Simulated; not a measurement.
FeS2 (Pnnm): least direct gap against volume

The cell of FeS2 (Pnnm) is scaled evenly and the response computed anew at each volume, on one mesh. The atoms keep their fractional positions.

Symmetry: Pnnm, No. 58, orthorhombic system. Conventional cell: a = 4.440 Å, b = 5.390 Å, c = 3.370 Å, α = 90.00°, β = 90.00°, γ = 90.00°. Fe on site a has 6 S at 2.21 to 2.24 Å as nearest neighbours. Around S on site g lie 3 Fe at 2.21 to 2.24 Å and 1 S at 2.25 Å.

Method: PBE, independent particles, k-mesh 8×6×10 with interpolation inside its cells, Gaussian parameter 0.1 eV.

Launch of the response step: `dft run input.yaml --threads 4 --pin off --max-ram 8192MiB --backend cpu --events-out ev --progress --plain --runs-dir out`. The series took 18.3 min in all, on 4 threads of AMD EPYC (Zen 3), on a shared host.

```
V/V₀  V (Å³, primitive cell)  least direct gap (eV)
0.94                   75.81                 1.3003
0.96                   77.42                 1.2560
0.98                   79.04                 1.2135
1.00                   80.65                 1.1726
1.02                   82.26                      ?
1.04                   83.88                 1.0763
1.06                   85.49                 1.0169
```

For small changes the quantity should be close to linear in ln V.

Working, on the rows shown:

| x = ln(V/V₀) | y = least direct gap |
| --- | --- |
| -0.0618754 | 1.3003 |
| -0.040822 | 1.256 |
| -0.0202027 | 1.2135 |
| 0 | 1.1726 |
| 0.0392207 | 1.0763 |
| 0.0582689 | 1.0169 |

Means: x̄ = -0.0042351, ȳ = 1.1726. Σ(x − x̄)(y − ȳ) = -0.02498, Σ(x − x̄)² = 0.01073. Slope = -0.02498 / 0.01073 = -2.328; intercept = ȳ − slope · x̄ = 1.1627. The line misses the rows shown by up to 0.01 eV, in a bent pattern, so a parabola y = c₀ + c₁x + c₂x² is fitted. The sums Σx = -0.025410484, Σx² = 0.01083668, Σx³ = -5.4996726e-05, Σx⁴ = 3.1495593e-05, Σy = 7.0356, Σxy = -0.054778092 and Σx²y = 0.012674895 in the three normal equations give c₀ = 1.1708, c₁ = -2.332, c₂ = -4.481; the parabola misses the rows by at most 0.0038 eV.

Question: Fill in the last column of the withheld row.

Answer: At x = 0.019803 the parabola gives y = 1.1229 eV. The run gave 1.1277 eV, so the interpolation is off by 0.0048 eV, 1.7 % of the range in the table.

Between the rows on either side of x = 0 the slope is (1.1277 − 1.2135) / (0.019803 − (-0.020203)) = -2.145. That is a volume deformation potential of -2.1 eV: the least direct gap on this mesh widens by 21 meV for each per cent of compression. The cell comes from an older database entry, whose edges can be off by a per cent or so. PBE gaps are as a rule too small.

[Logs are printed without paths, hosts, clocks, repeated set-up lines and the standing remarks that a program may print on its own settings, such as how far it seeks lower states.]
